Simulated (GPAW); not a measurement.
# Bands by layer and vacuum level of the (111) face of bcc Li (18-atom slab)

Aim: the bands that angle-resolved photoemission would see on the (111) face of bcc Li (18-atom slab), and the vacuum level.

Main program and level: GPAW 26.7.0; DFT, PBEsol, PAW datasets of GPAW, plane waves, scalar-relativistic.

## 1. Set-up

The structure is cubic, space group Im-3m (No. 229). The conventional cell has a = 3.509 Å, b = 3.509 Å, c = 3.509 Å, α = 90.00°, β = 90.00°, γ = 90.00°. Nearest to Li lie 8 Li at 3.04 Å.

Structure file:

```cif
data_structure
_symmetry_space_group_name_H-M 'P 1'
_symmetry_Int_Tables_number 1
_cell_length_a 3.0391
_cell_length_b 3.0391
_cell_length_c 3.0391
_cell_angle_alpha 109.471
_cell_angle_beta 109.471
_cell_angle_gamma 109.471
_cell_volume 21.61
loop_
_atom_site_label
_atom_site_type_symbol
_atom_site_fract_x
_atom_site_fract_y
_atom_site_fract_z
_atom_site_occupancy
Li1 Li 0.00000 0.00000 0.00000 1
```

## 2. The crystal that the slab is cut from

The crystal itself, as given and without relaxation, is the reference for what the surface changes.

run.py

```python
import json
import numpy as np
from ase import Atoms
from ase.parallel import paropen
from gpaw import GPAW, PW, FermiDirac, Mixer, MixerDif, setup_paths

setup_paths.insert(0, '.')
atoms = Atoms(['Li'],
              cell=[[-1.75465, 1.75465, 1.75465], [1.75465, -1.75465, 1.75465], [1.75465, 1.75465, -1.75465]],
              scaled_positions=[[0.0, 0.0, 0.0]],
              pbc=(True, True, True))
params = dict(mode=PW(500),
              xc='PBEsol',
              kpts={'size': (16, 16, 16), 'gamma': True},
              occupations=FermiDirac(0.05),
              nbands=-12,
              maxiter=200,
              txt='gs.txt')
atoms.calc = calc = GPAW(**params)
atoms.get_potential_energy()
ef = calc.get_fermi_level()
nk, ns = len(calc.get_ibz_k_points()), calc.get_number_of_spins()
out = dict(free=atoms.get_potential_energy(force_consistent=True), ef=ef, nel=calc.get_number_of_electrons(), cell=atoms.cell[:], frac=atoms.get_scaled_positions(wrap=False),
           eig=[[calc.get_eigenvalues(k, s) for k in range(nk)] for s in range(ns)], forces=atoms.get_forces(apply_constraint=False))
out['site_potential'] = calc.get_atomic_electrostatic_potentials()
dense = calc.fixed_density(kpts={'size': (18, 18, 18), 'gamma': True}, txt='dos.txt')
out['eig_dense'] = [[dense.get_eigenvalues(k, s) for k in range(len(dense.get_ibz_k_points()))] for s in range(ns)]
dos = dense.dos(shift_fermi_level=False)
e = ef + np.arange(-30, 12, 0.05)
out['e'], out['dos'] = e - ef, dos.raw_dos(e, width=0.1)
with paropen('out.json', 'w') as f:
    json.dump(out, f, default=lambda a: a.tolist())
```

Run with:

```
> gpaw-setup -f PBEsol Li > setup.log
> OMP_NUM_THREADS=1 mpirun -n 4 gpaw python run.py > run.log
```

The log of the run:

```text
__  _  _
 | _ |_)|_||  |
 |__||  | ||/\| - 26.7.0

units:  Angstrom and eV
cores:  4
OpenMP: True

Versions:

Paths:

Git-hashes:

OMP_NUM_THREADS: 1

Environment variables:
  GPAW_CPUPY:          False
  GPAW_DEBUG:          False
  GPAW_MPI_BACKEND:    cgpaw
  GPAW_MPI_OPTIONS:    None
  GPAW_NO_C_EXTENSION: False
  GPAW_NO_GPU_MPI:     False
  GPAW_TRACE:          False
  GPAW_USE_GPUS:       False

Input parameters:
  mode=PW(ecut=500.0),
  kpts=MonkhorstPack(size=(16, 16, 16), gamma=True),
  maxiter=200,
  nbands=-12,
  occupations=Occupations(name='fermi-dirac', width=0.05, fixmagmom=False),
  xc=XC(name='PBEsol')

Diagonalizing LCAO Hamiltonian
Converting LCAO to pw mode

       Li

Atoms  # Å, Bohr magnetons
|   | symbol |        x |        y |        z |    initial magnetic moments |
|---|--------|----------|----------|----------|-----------------------------|
| 0 |     Li | 0.000000 | 0.000000 | 0.000000 | ( 0.0000,  0.0000,  0.0000) |

Unit cell  # Å
| periodic |         x |         y |         z |  lengths |     angles |
|----------|-----------|-----------|-----------|----------|------------|
|      yes | -1.754650 |  1.754650 |  1.754650 | 3.039143 | 109.471221 |
|      yes |  1.754650 | -1.754650 |  1.754650 | 3.039143 | 109.471221 |
|      yes |  1.754650 |  1.754650 | -1.754650 | 3.039143 | 109.471221 |

Number of symmetries: 48
Symmetry operations  # r_c * U_cc + t_c -> r_c
|    | kind |            matrix            |
|----|------|------------------------------|
|  0 |  σ   |  1, 1, 1,  0, 0,-1,  0,-1, 0 |
|  1 |  C4  |  1, 1, 1,  0, 0,-1, -1, 0, 0 |
|  2 |  C2  |  1, 1, 1,  0,-1, 0,  0, 0,-1 |
|  3 |  S6  |  1, 1, 1,  0,-1, 0, -1, 0, 0 |
|  4 |  S6  |  1, 1, 1, -1, 0, 0,  0, 0,-1 |
|  5 |  C4  |  1, 1, 1, -1, 0, 0,  0,-1, 0 |
|  6 |  E   |  1, 0, 0,  0, 1, 0,  0, 0, 1 |
|  7 |  σ   |  1, 0, 0,  0, 1, 0, -1,-1,-1 |
|  8 |  σ   |  1, 0, 0,  0, 0, 1,  0, 1, 0 |
|  9 |  C3  |  1, 0, 0,  0, 0, 1, -1,-1,-1 |
| 10 |  C3  |  1, 0, 0, -1,-1,-1,  0, 1, 0 |
| 11 |  σ   |  1, 0, 0, -1,-1,-1,  0, 0, 1 |
| 12 |  σ   |  0, 1, 0,  1, 0, 0,  0, 0, 1 |
| 13 |  C2  |  0, 1, 0,  1, 0, 0, -1,-1,-1 |
| 14 |  C3  |  0, 1, 0,  0, 0, 1,  1, 0, 0 |
| 15 |  S4  |  0, 1, 0,  0, 0, 1, -1,-1,-1 |
| 16 |  S4  |  0, 1, 0, -1,-1,-1,  1, 0, 0 |
| 17 |  C3  |  0, 1, 0, -1,-1,-1,  0, 0, 1 |
| 18 |  C3  |  0, 0, 1,  1, 0, 0,  0, 1, 0 |
| 19 |  S4  |  0, 0, 1,  1, 0, 0, -1,-1,-1 |
| 20 |  σ   |  0, 0, 1,  0, 1, 0,  1, 0, 0 |
| 21 |  C3  |  0, 0, 1,  0, 1, 0, -1,-1,-1 |
| 22 |  C2  |  0, 0, 1, -1,-1,-1,  1, 0, 0 |
| 23 |  S4  |  0, 0, 1, -1,-1,-1,  0, 1, 0 |
| 24 |  C4  |  0, 0,-1,  1, 1, 1,  0,-1, 0 |
| 25 |  σ   |  0, 0,-1,  1, 1, 1, -1, 0, 0 |
| 26 |  S6  |  0, 0,-1,  0,-1, 0,  1, 1, 1 |
| 27 |  C2  |  0, 0,-1,  0,-1, 0, -1, 0, 0 |
| 28 |  C4  |  0, 0,-1, -1, 0, 0,  1, 1, 1 |
| 29 |  S6  |  0, 0,-1, -1, 0, 0,  0,-1, 0 |
| 30 |  S6  |  0,-1, 0,  1, 1, 1,  0, 0,-1 |
| 31 |  C4  |  0,-1, 0,  1, 1, 1, -1, 0, 0 |
| 32 |  C4  |  0,-1, 0,  0, 0,-1,  1, 1, 1 |
| 33 |  S6  |  0,-1, 0,  0, 0,-1, -1, 0, 0 |
| 34 |  σ   |  0,-1, 0, -1, 0, 0,  1, 1, 1 |
| 35 |  C2  |  0,-1, 0, -1, 0, 0,  0, 0,-1 |
| 36 |  C2  | -1, 0, 0,  1, 1, 1,  0, 0,-1 |
| 37 |  S6  | -1, 0, 0,  1, 1, 1,  0,-1, 0 |
| 38 |  S6  | -1, 0, 0,  0, 0,-1,  1, 1, 1 |
| 39 |  C2  | -1, 0, 0,  0, 0,-1,  0,-1, 0 |
| 40 |  C2  | -1, 0, 0,  0,-1, 0,  1, 1, 1 |
| 41 |  i   | -1, 0, 0,  0,-1, 0,  0, 0,-1 |
| 42 |  S4  | -1,-1,-1,  1, 0, 0,  0, 1, 0 |
| 43 |  C3  | -1,-1,-1,  1, 0, 0,  0, 0, 1 |
| 44 |  C3  | -1,-1,-1,  0, 1, 0,  1, 0, 0 |
| 45 |  σ   | -1,-1,-1,  0, 1, 0,  0, 0, 1 |
| 46 |  S4  | -1,-1,-1,  0, 0, 1,  1, 0, 0 |
| 47 |  C2  | -1,-1,-1,  0, 0, 1,  0, 1, 0 |

BZ-sampling:
  Number of BZ points: 4096
  Number of IBZ points: 145

  Monkhorst-Pack size: [16, 16, 16]
  Monkhorst-Pack shift: [0.03125, 0.03125, 0.03125]

K-points  # in reciprocal-cell coordinates
|     |                                coordinates |     weight |
|-----|--------------------------------------------|------------|
|   0 | (  0.00000000,   0.00000000,   0.00000000) | 0.00024414 |
|   1 | (  0.06250000,   0.00000000,   0.00000000) | 0.00292969 |
|   2 | (  0.06250000,   0.06250000,  -0.06250000) | 0.00146484 |
|   3 | (  0.12500000,   0.00000000,  -0.06250000) | 0.00585938 |
|   4 | (  0.12500000,   0.00000000,   0.00000000) | 0.00292969 |
|   5 | (  0.12500000,   0.06250000,  -0.06250000) | 0.00585938 |
|   6 | (  0.12500000,   0.12500000,  -0.12500000) | 0.00146484 |
|   7 | (  0.18750000,  -0.06250000,  -0.06250000) | 0.00195312 |
|   8 | (  0.18750000,   0.00000000,  -0.06250000) | 0.01171875 |
|   9 | (  0.18750000,   0.00000000,   0.00000000) | 0.00292969 |
| ... |                                            |            |
| 144 | (  0.50000000,   0.50000000,   0.50000000) | 0.00024414 |

Plane wave coefficients: 564
Cutoff: 500.0 eV

Spin-components: 1 (collinear spins)
Bands:           12
Projectors:      5
Spin-degeneracy: 2
Datatype:        complex128

  Storage: CPU
  Wave functions: 15_451_200 bytes (3_862_800 per core)
  Projectors: 19_314_000 bytes (4_828_500 per core)

Parallelization:
  kpt:    4
  domain: 1
  band:   1

Density:
  Valence electrons: 1.0
  Components: 1
  Grid points: [16 16 16]
  Charge: 0.0  # |e|

Potential:
  Grid points: [16 16 16]

species:
  Li:
    name:    Lithium
    Z:       3.0
    valence: 1
    core:    2
    charge:  0.0  # [|e|]
    compensation charges:
      type: gauss
      rc: 0.33  # [Å]
      lmax: 2
    cutoffs:
      filter: 1.91  # [Å]
      core: 2.55  # [Å]
    projectors
    | kind |    occ | energy [eV] | rcut [Å] |
    |------|--------|-------------|----------|
    |   2s |  1.000 |      -2.822 |    1.058 |
    |   2p |  0.000 |      -1.056 |    1.058 |
    |    s |        |      24.389 |    1.058 |
    |    p |        |      26.155 |    1.058 |
    |    d |        |       0.000 |    1.058 |

    Using partial waves for Li as LCAO basis

Reference energy: -201.035873  # eV

eigensolver:
  PPCG
  Converge bands: occupied
  niter=2

density mixing:
  MSR1-Mixer
  Pratt-step length: 0.05
  Maximum mixing coefficient: 0.75
  Old densities: 10
  SVD Regularization: 0.005
  Good broyden scale: 1.0
  Trust region scale: 1.0
  Backstep threshold: 4.0
  History deletion threshold: 6.0
  Fourier metric: weight=20.0, sigma=0.015

occupation numbers:
  Fermi-Dirac:
    width: 0.0500  # eV

poisson solver:
  ecut: 4000.0  # eV

xc functional:
  name: PBEsol with 2 nearest neighbor stencil

Initialization done in: 1.228 s

convergence criteria:
- Maximum [total energy] change in last 3 cyles: 0.0005 eV / valence electron
- Maximum integral of absolute [dens]ity change: 0.0001 electrons / valence electron
- Maximum integral of absolute [eigenst]ate change: 4e-08 eV^2 / valence electron
maximum number of iterations: 200

SCF iterations
|iter     |     time |      energy | eigst |  dens |
|---------|----------|-------------|-------|-------|
|iter:   1|       0s |   -1.964463 | -0.19 |       |
|iter:   2|       1s |   -1.963659 | -2.94 | -1.27 |
|iter:   3|       1s |   -1.961429 | -2.55 | -1.29 |
|iter:   4|       2s |   -1.961647 | -3.24 | -1.79 |
|iter:   5|       2s |   -1.961650c| -5.88 | -2.67 |
|iter:   6|       2s |   -1.961651c| -7.97c| -3.17 |
|iter:   7|       3s |   -1.961651c| -8.78c| -5.06c|

Converged in 7 steps
SCF loop duration: 2.514 s (0.359 s/step)
Energy contributions relative to reference atoms: (reference = -201.035873)

Energy contributions:
  Kinetic:           1.715747
  Coulomb:          -1.532825
  Zero:              0.000010
  External:          0.000000
  Xc:               -2.142428
  Entropy:          -0.004309
  Spinorbit:         0.000000
  ----------------------------
  Free energy:      -1.963805
  Extrapolated:     -1.961651

dipole moment: (-1.008992, -1.008992, -1.008992)  # |e|*Ang

Fermi level: 0.181
Eigenvalues  # (at kpt = [0.000, 0.000, 0.000])
| band index |      eig [eV] | occ [0-2] |
|------------|---------------|-----------|
|          0 |        -3.294 |     2.000 |
|          1 |        14.219 |     0.000 |
|          2 |        14.219 |     0.000 |
|          3 |        14.219 |     0.000 |
|          4 |        18.757 |     0.000 |
|          5 |        18.757 |     0.000 |
|          6 |        18.757 |     0.000 |
|          7 |        19.709 |     0.000 |
|          8 |        19.709 |     0.000 |
|        ... |               |           |
|         11 |        20.051 |     0.000 |

No gap
No difference between direct/indirect transitions

Forces  # eV/Ang
|       x |       y |        z |
|---------|---------|----------|
| 0.00000 | 0.00000 | -0.00000 |  # Li   0

Force computation time: 0.019  # s
```

It took 8.3 s on 4 MPI ranks of Arm Neoverse V1, shared host.

Numbers from this step:

```
free energy            : -1.964 eV
Fermi energy           : 0.1809 eV
DOS at the Fermi level : 0.511 states/eV/cell
```

DOS against E, zero at the Fermi level; read off at these points:

E (eV), DOS (states/eV/cell) and a bar:
```
    -4.60      0.000 
    -4.30      0.000 
    -3.90      0.000 
    -3.60      0.001 
    -3.20      0.111 ###
    -2.90      0.159 #####
    -2.60      0.180 ######
    -2.20      0.210 #######
    -1.90      0.328 ##########
    -1.60      0.329 ##########
    -1.20      0.220 #######
    -0.90      0.393 ############
    -0.50      0.343 ###########
    -0.20      0.430 ##############
     0.00      0.511 ################
     0.10      0.443 ##############
     0.50      0.611 ###################
     0.80      0.321 ##########
     1.10      0.658 #####################
     1.50      0.341 ###########
     1.80      0.198 ######
     2.20      0.098 ###
     2.50      0.083 ###
     2.80      0.154 #####
     3.20      0.839 ##########################
     3.30      0.900 ############################
     3.50      0.560 ##################
     3.60      0.751 ########################
     3.80      0.473 ###############
     4.10      0.802 #########################
     4.20      0.785 #########################
     4.50      0.290 #########
     4.90      0.398 #############
     5.20      0.319 ##########
     5.50      0.413 #############
     5.90      0.618 ###################
     6.10      0.954 ##############################
     6.20      0.713 ######################
     6.50      0.592 ###################
     6.90      0.554 #################
     7.20      0.450 ##############
     7.50      0.738 #######################
     7.60      0.669 #####################
     7.90      0.412 #############
```

The most distinct maxima of the DOS lie at 3.30, 3.60, 4.10, 6.10 and 7.50 eV, the highest at 6.1 eV.

[end of part 1 of 4]

[Logs are printed without paths, hosts, clocks, repeated set-up lines and the standing remarks that a program may print on its own settings, such as how far it seeks lower states.]

[Hosts, paths, dates, database ids (printed as entryN), source tags and the programs' standing remarks are cut or masked in the printed files.]

[Maps of the electrostatic potential energy from the unnamed code leave out the sawtooth potential of an applied field or a dipole correction, so their vacuum need not be flat; work functions include it.]
